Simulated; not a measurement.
# B_P in BP (F-43m), charge 0

Aim: the structure, spin and electronic states of B_P in BP (F-43m) with charge 0. The model is a cell of 54 host atoms with 1 P taken out and 1 B put in.

Method: plane-wave PAW DFT, r2SCAN and PBEsol; relaxation and single points of a defect supercell.

Most raw output is cut from this account.

## Step 1: Starting point

The cell holds 54 atoms: 28 B and 26 P. Cell: a = 9.623 Å, b = 9.623 Å, c = 9.623 Å, α = 60.0°, β = 60.0°, γ = 60.0°. It derives from BP (space group F-43m). Nearest the centre at fractional (0.250, 0.583, 0.583): B10 at 0.00 Å, B35 at 1.96 Å, B29 at 1.96 Å, B17 at 1.96 Å, B33 at 1.96 Å, P16 at 3.21 Å, P6 at 3.21 Å, P22 at 3.21 Å.

Structure file:

```xyz
54
Lattice="0.0000 6.8048 6.8048 6.8048 0.0000 6.8048 6.8048 6.8048 0.0000" Properties=species:S:1:pos:R:3 pbc="T T T"
B     0.0000    0.0000    0.0000
P     3.4024    3.4024    3.4024
B     2.2683    2.2683    0.0000
P     5.6707    5.6707    3.4024
B     4.5365    4.5365    0.0000
P     7.9389    7.9389    3.4024
B     2.2683    0.0000    2.2683
P     5.6707    3.4024    5.6707
B     4.5365    2.2683    2.2683
B     7.9389    5.6707    5.6707
B     6.8048    4.5365    2.2683
P    10.2072    7.9389    5.6707
B     4.5365    0.0000    4.5365
P     7.9389    3.4024    7.9389
B     6.8048    2.2683    4.5365
P    10.2072    5.6707    7.9389
B     9.0731    4.5365    4.5365
P    12.4755    7.9389    7.9389
B     0.0000    2.2683    2.2683
P     3.4024    5.6707    5.6707
B     2.2683    4.5365    2.2683
P     5.6707    7.9389    5.6707
B     4.5365    6.8048    2.2683
P     7.9389   10.2072    5.6707
B     2.2683    2.2683    4.5365
P     5.6707    5.6707    7.9389
B     4.5365    4.5365    4.5365
P     7.9389    7.9389    7.9389
B     6.8048    6.8048    4.5365
P    10.2072   10.2072    7.9389
B     4.5365    2.2683    6.8048
P     7.9389    5.6707   10.2072
B     6.8048    4.5365    6.8048
P    10.2072    7.9389   10.2072
B     9.0731    6.8048    6.8048
P    12.4755   10.2072   10.2072
B     0.0000    4.5365    4.5365
P     3.4024    7.9389    7.9389
B     2.2683    6.8048    4.5365
P     5.6707   10.2072    7.9389
B     4.5365    9.0731    4.5365
P     7.9389   12.4755    7.9389
B     2.2683    4.5365    6.8048
P     5.6707    7.9389   10.2072
B     4.5365    6.8048    6.8048
P     7.9389   10.2072   10.2072
B     6.8048    9.0731    6.8048
P    10.2072   12.4755   10.2072
B     4.5365    4.5365    9.0731
P     7.9389    7.9389   12.4755
B     6.8048    6.8048    9.0731
P    10.2072   10.2072   12.4755
B     9.0731    9.0731    9.0731
P    12.4755   12.4755   12.4755
```

The host's dielectric constants go in as inputs: 9.31 for the electrons alone, 9.42 with the ions, computed on the host (DFPT, PBEsol, on the r2SCAN cell), and a cell off the functional's own equilibrium shifts the ionic part.

The cell's shortest repeat is 9.6 Å.

## Step 2: Relaxation, r2SCAN

Random displacements of about 0.05 Å break the site symmetry at the start, so that the relaxation can reach a distorted minimum if there is one. Forces are taken on a 2×2×2 shifted mesh.

q0.relax/input.yaml reads:

```yaml
crystal:
  lattice:
    - [0.0, 2.26826757, 2.26826757]
    - [2.26826757, 0.0, 2.26826757]
    - [2.26826757, 2.26826757, 0.0]
  atoms:
    - { symbol: B, position: [0.0, 0.0, 0.0] }
    - { symbol: P, position: [0.75, 0.75, 0.75] }
  supercell: [3, 3, 3]
  defects: [{ substitution: { at: 9, symbol: B } }]
basis:
  ecutwfc: 500
  xc_grid: 2
hamiltonian:
  xc: r2scan
kpoints:
  mp_grid: { grid: [2, 2, 2], shift: [0.5, 0.5, 0.5] }
scf:
  occupations: { method: fixed }
  max_iter: 60
output:
  forces: true
  charged_corrections: { epsilon: 9.31, static_epsilon: 9.42 }
relax:
  f_tol: 0.02
  max_steps: 80
  random_displacement: { amplitude: 0.05, seed: 2601 }
checkpoint:
  write: "../q0.relax.run"
  compress: false
  write_wavefunctions: true
  write_every: 100000
```

On the command line:

```sh
$ dft run input.yaml --threads 4 --pin off --max-ram 7536MiB --backend cpu --events-out ev --progress --plain --runs-dir out
```

Elapsed: 3.9 min, on 4 threads of Arm Neoverse V1, shared host; peak memory 3 GiB; 15 min of CPU time.

Relaxation path:

```csv
step,energy less that of the first step (eV),largest force component (eV/Å)
1,0.0000,1.9723
2,-1.5273,1.1330
3,-1.8125,0.8618
4,-1.9341,0.1175
5,-1.9394,0.0631
6,-1.9192,0.4922
7,-1.9426,0.0362
8,-1.9431,0.0454
9,-1.9433,0.0058
10,-1.9433,0.0059
```

Relaxation step 6 was tried and not accepted.

The atoms that moved most (Å, from the sites as typed, ahead of the random displacement, the mean shift of all atoms taken out):

```csv
atom,dx,dy,dz,length
B10,0.106,0.106,-0.057,0.160
B35,-0.084,-0.084,-0.073,0.139
B29,0.053,-0.090,0.074,0.128
B17,-0.090,0.052,0.074,0.128
P26,0.025,0.015,-0.024,0.038
P14,0.015,0.025,-0.024,0.038
P48,-0.021,0.005,0.025,0.033
P6,0.004,-0.021,0.025,0.033
```

The largest force component ends at 0.0059 eV/Å, within the tolerance of 0.02 eV/Å. The energy fell by 1.94 eV, counted from the randomly displaced start.

Neighbours of B10 at the end:

```csv
atom,distance (Å)
B35,1.742
B29,1.816
B17,1.816
B33,2.100
P12,3.037
P48,3.062
P6,3.062
P28,3.154
P16,3.154
P52,3.183
P22,3.183
```

Among the atoms that came to bonding distance: B35–B10 1.74 Å (from 1.96).

## Step 3: Levels and charges at this geometry

This run also reports how far each state near the gap is spread.

q0.point/input.yaml reads:

```yaml
crystal:
  checkpoint: "../q0.relax.run"
  host: checkpoint
basis:
  ecutwfc: 500
  xc_grid: 2
hamiltonian:
  xc: r2scan
kpoints:
  mp_grid: { grid: [2, 2, 2], shift: [0.5, 0.5, 0.5] }
scf:
  occupations: { method: fixed }
  max_iter: 60
output:
  forces: true
  eigenvalues: true
  charged_corrections:
    epsilon: 9.31
    static_epsilon: 9.42
    defect_position: [0.25, 0.583333, 0.583333]
  eigenstates: { localisation: true }
  populations: true
  band_densities: [{ bands: [v1, v1] }, { bands: [c1, c1] }]
  write_density: true
  write_potential: true
  volumetric_format: npy
checkpoint:
  read: "../q0.relax.run"
  write: "../q0.point.run"
  compress: false
  write_wavefunctions: false
  write_every: 100000
```

Run time: 30 s. Hardware: 4 threads; peak memory 2.6 GiB; 2 min of CPU time.

States next to the filling edge at the first k-point, on the run's own zero (eigenstates.tsv). The participation number counts the atoms that a state is spread over, of 54; bands count from 0.

```csv
spin,band,energy (eV),occupation,participation,largest share on,share
both,101,7.753,2.00,43.2,B35,0.04
both,102,7.794,2.00,42.7,B35,0.04
both,103,8.131,2.00,29.4,B10,0.10
both,104,8.193,2.00,29.8,B10,0.10
both,105,8.354,2.00,34.7,B33,0.08
both,106,9.040,2.00,34.5,B10,0.08
both,107,9.447,0.00,16.7,B33,0.17
both,108,10.911,0.00,52.5,P42,0.02
both,109,10.939,0.00,52.1,P34,0.02
both,110,10.957,0.00,51.9,P20,0.02
both,111,11.259,0.00,49.3,B39,0.03
```

Valence electrons by atom (Löwdin), nearest atoms first, with the excess over far atoms of the same element, which can also hold differences between inequivalent host sites (the log counts sites from 0):

```csv
atom,distance from the centre (Å),electrons,excess
B10,0.16,3.183,-0.492
B35,1.82,3.556,-0.119
B17,1.84,3.540,-0.135
B29,1.84,3.540,-0.135
B33,1.95,3.508,-0.167
P14,3.17,4.240,-0.003
P48,3.17,4.241,-0.002
P26,3.18,4.240,-0.003
```

Smooth density of the highest filled band in the ac plane at fractional y = 0.583, through the centre, with atoms of P and B within 0.45 Å of it.

Ten steps, logarithmic in the rise over the least value, from '_' (0.00 Å⁻³) to '@' (0.10 Å⁻³), each cell a mean:
```
==----====--++####**++======--::==++============--++++
==--::--====::==****++--::----..--====------====::--++
--::....--====----==--::....::::..::--::..::------::::
::______..::==++++==::..____..::--::....____..::--==--
--........::::--==++==::______..::::::..________..----
----------==++==--====--::..__..::::::::::..__....::::
--++++++++**######++======--::--====----==--::::--==--
++++******##%%@@@@%%++++++++--==++++++========--++**++
**++**######%%@@@@@@##++++++==--******====++++====**##
**====**##%%##%%@@%%##++==++++::==**++==--==++++--==**
==--::==++##%%##****++==----==--::--==--::::--==--::--
::::....--++####**++--::....::------::::......------::
::______..--++**##**==::______..::--::..______..::::--
::....____..--++******==::______..::::::..________..::
::::::....::----==++**++==::..::--::::::::::....::::::
--::----::::==++++====++====::--====----------::--====
==--::------==******++======--::++++==------==----++++
==--::::----::==****++==--==--..--====--::------..--++
--::....::====--==++==--::::::::::::::::....::--::..::
::..____..--==++==--::::......::----::..______..::--::
::..______..--======::..______..::----::..______..::::
::....__..::----====--::..____..::------::....__......
::::::::::--==++++====----....::------====--::::::--::
------------++******======--::--==============--======
```
Columns run along a (9.6 Å), rows up along c (9.6 Å). Atoms in or near the plane, at fractional coordinates: P at (0.25, 0.25), B at (0.25, 0.60), P at (0.25, 0.91), P at (0.58, 0.25), P at (0.58, 0.58), P at (0.58, 0.92), P at (0.92, 0.25), P at (0.92, 0.58), P at (0.92, 0.91).

Smooth density of the lowest empty band in the ac plane at fractional y = 0.583, through the centre, with atoms of P and B within 0.45 Å of it.

Ten steps, logarithmic in the rise over the least value, from '0' (0.01 × 1e-2 Å⁻³) to '9' (9.83 × 1e-2 Å⁻³), each cell a mean:
```
012344443333443100145666421
101222122223333100123455311
310012345421111121001223455
530002577642000244200013677
631111367653100244420002577
543444235653200134431001356
456777643443321113433211134
367889864344443201234432101
367889875334555211134444211
245667776423455201112343101
123345899741233123211122122
210135899863101244420001244
320025799985300134421000244
320014689986410023321000123
222112468986421012222111112
123332235664433221223333210
123443222234554322223343210
012233113445555211112233100
200012343334443255310111233
310002566422221367631001345
420002466631001367652000245
321012356652000256653210023
222233345553200135554443102
123344443343321012345555320
```
Columns run along a (9.6 Å), rows up along c (9.6 Å). Atoms in or near the plane, at fractional coordinates: P at (0.25, 0.25), B at (0.25, 0.60), P at (0.25, 0.91), P at (0.58, 0.25), P at (0.58, 0.58), P at (0.58, 0.92), P at (0.92, 0.25), P at (0.92, 0.58), P at (0.92, 0.91).

Electrostatic potential energy in the ac plane at fractional y = 0.583, through the centre, with atoms of P and B within 0.45 Å of it. With pseudopotentials it is smooth inside the atoms' cores, unlike the true potential.

Values in eV, 13 rows by 16 columns, each cell a mean:
```
  2   6  -6 -48 -39  -3   5   2 -36 -50 -14   4   6 -17 -52 -28
 -7  10   7 -25 -50 -20   8   9 -10 -45 -35   3  10   1 -37 -48
  3  10  11   9   0   0   9  11  10   3  -1   6  11  11   6  -2
 -3   6   9   8   7  -3   4   8   5   7   1  -1   8   6   7   6
 -1   1   2 -30 -17   0   0   1 -31 -32  -3   0   4 -15 -39 -13
 -4  10   9 -16 -36  -1  10   7 -25 -57 -33   5   9  -6 -50 -51
 -1  10  12  11   5   7  11  11   7  -8 -11   5  11  10  -1 -14
  2   8   9   9   8   2   7  10   9   8   3   4   9   9   9   5
 -3   2  -2 -21  -8  -2  -1   2 -19 -15   0  -3   4  -9 -18  -1
  1   8  -2 -48 -54 -11   7   4 -35 -58 -26   5   7 -16 -57 -43
 -4  10   9  -6 -30 -14   8  10   1 -25 -22   4  11   7 -18 -33
  4  10  11  10   6   4   8  11  10   8   4   7  11  11   9   4
 -5   4   4  -2   4  -3   0   5  -3   1   1  -4   6   2   0   4
```
Columns run along a (9.6 Å; values clipped at the 3rd and 97th percentile), rows up along c (9.6 Å). Atoms in or near the plane, at fractional coordinates: P at (0.25, 0.25), B at (0.25, 0.60), P at (0.25, 0.91), P at (0.58, 0.25), P at (0.58, 0.58), P at (0.58, 0.92), P at (0.92, 0.25), P at (0.92, 0.58), P at (0.92, 0.91).

## Step 4: Single point on the relaxed structure, PBEsol

PBEsol on the same structure is run to see how far the result rests on the functional, though not on the errors that semilocal functionals share.

q0.pbesol/input.yaml reads:

```yaml
crystal:
  checkpoint: "../q0.relax.run"
  host: checkpoint
basis:
  ecutwfc: 420
  xc_grid: 2
hamiltonian:
  xc: pbesol
kpoints:
  mp_grid: { grid: [2, 2, 2], shift: [0.5, 0.5, 0.5] }
scf:
  occupations: { method: fermi_dirac, width: 0.01 }
  max_iter: 60
output:
  forces: true
  eigenvalues: true
  charged_corrections:
    epsilon: 9.31
    static_epsilon: 9.42
    defect_position: [0.25, 0.583333, 0.583333]
checkpoint:
  write: "../q0.pbesol.run"
  compress: false
  write_wavefunctions: false
  write_every: 100000
```

Run time: 23 s. Hardware: 4 threads; peak memory 2.1 GiB; 88 s of CPU time.

Under PBEsol at a 2×2×2 shifted mesh the largest force component on this structure is 0.20 eV/Å, so it isn't at rest in these settings.

From the caveats of place-levels on the r2SCAN run of this state at a 2×2×2 shifted mesh, each cut to its opening words:

- charge 0: filled levels lie above empty ones at the fixed electron count

## Step 5: What came out

```
charge                                                                 : 0
total moment                                                           : none, the run has no spin polarisation
energy gained in the first finished relaxation of this state as set up : 1.94 eV, from the randomly displaced start
largest displacement from the ideal sites (r2SCAN)                     : 0.16 Å
neighbours of B10 (r2SCAN)                                             : B 1.74, B 1.82, B 1.82, B 2.10, P 3.04, P 3.06, P 3.06 Å
move of B10 off its site                                               : 0.16 Å
states at the filling edge                                             : highest filled above lowest empty
```

What this shows: At charge 0 the cell relaxes by 1.94 eV from its start (a figure that depends in part on that start) in its first finished relaxation; after the last one (r2SCAN) atoms stand up to 0.16 Å from the ideal sites. place-levels (r2SCAN) holds charge 0 at 0 μB (lowest) and 2 μB (0.16 eV over the lowest), and puts (+2/0) at -0.10 eV (with band filling) and (0/−1) at 0.21 eV above the valence top, with a gap of 1.41 eV. The energy fell by 1.943 eV from the randomly displaced start; against the sites as typed, B10 ends farthest off, by 0.16 Å, once the mean shift is taken out. Under r2SCAN at a 2×2×2 shifted mesh, the highest filled level lies above the lowest empty one, over k-points or spin channels, which fixed occupations don't describe. What this leaves open: r2SCAN makes the gap too small and tends to spread out bound carriers.

[Logs are printed without paths, hosts, clocks, repeated set-up lines and the standing remarks that a program may print on its own settings, such as how far it seeks lower states.]

[Hosts, paths, dates, database ids (printed as entryN), source tags and the programs' standing remarks are cut or masked in the printed files.]

[A defect's name tells the site on which it was built; relaxed atoms can leave that site.]

[For some hosts the program warned that the k-mesh of the response run may be too coarse for force constants and the static dielectric constant; such warnings are not shown here.]
